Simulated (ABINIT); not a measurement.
Planning a run of ABINIT 10.8.3.22 (patched build) on CaF2 (Fluorite). The input:

```
acell 3*1.0 Angstrom
rprim 
  0.000000000000 2.731000000000 2.731000000000
  2.731000000000 0.000000000000 2.731000000000
  2.731000000000 2.731000000000 -0.000000000000
ntypat 2
znucl 20 9
natom 3
typat 1 2 2
xred 
  0.000000000000 0.000000000000 0.000000000000
  0.250000000000 0.250000000000 0.250000000000
  0.750000000000 0.750000000000 0.750000000000
pp_dirpath "pseudos"
pseudos "Ca.upf, F.upf"
ecut 36
ngkpt 4 4 4
nshiftk 1
shiftk 0 0 0
kptopt 1
chksymbreak 0
istwfk *1
occopt 1
irdwfk 1
optdriver 3
nband 133
ecuteps 5.3
inclvkb 2
awtr 1
symchi 1
gwcalctyp 1
nfreqre 0
nfreqim 8
gwrpacorr 1
indata_prefix "in"
outdata_prefix "out"
tmpdata_prefix "tmp"
```

```sh
abinit run.abi > log
```

**Question.** How long will it take on 1 MPI rank of Arm Neoverse V1, shared host, and how much memory?

It took 2.8 min; on shared hardware allow 83 s to 5.5 min. Peak host memory was 0.44 GiB.

[Paths, hosts, dates, memory and timing lines, banners, echoed tables and standing remarks are left out of the program output.]

[Logs are printed without paths, hosts, clocks, repeated set-up lines and the standing remarks that a program may print on its own settings, such as how far it seeks lower states.]

[Runs of the session that timed out or met a known fault of the program may be left out.]

[Hosts, paths, dates, database ids (printed as entryN), source tags and the programs' standing remarks are cut or masked in the printed files.]

[G0W0 gaps are taken among the corrected bands and points alone; a level outside them can change the order at an edge.]

[Where the unnamed code stands beside ABINIT at settings called matched, ABINIT's density can come from a denser mesh and the files from another edition; pairs whose starting gaps differed by over 0.03 eV were left out, so agreement reads better than it is.]
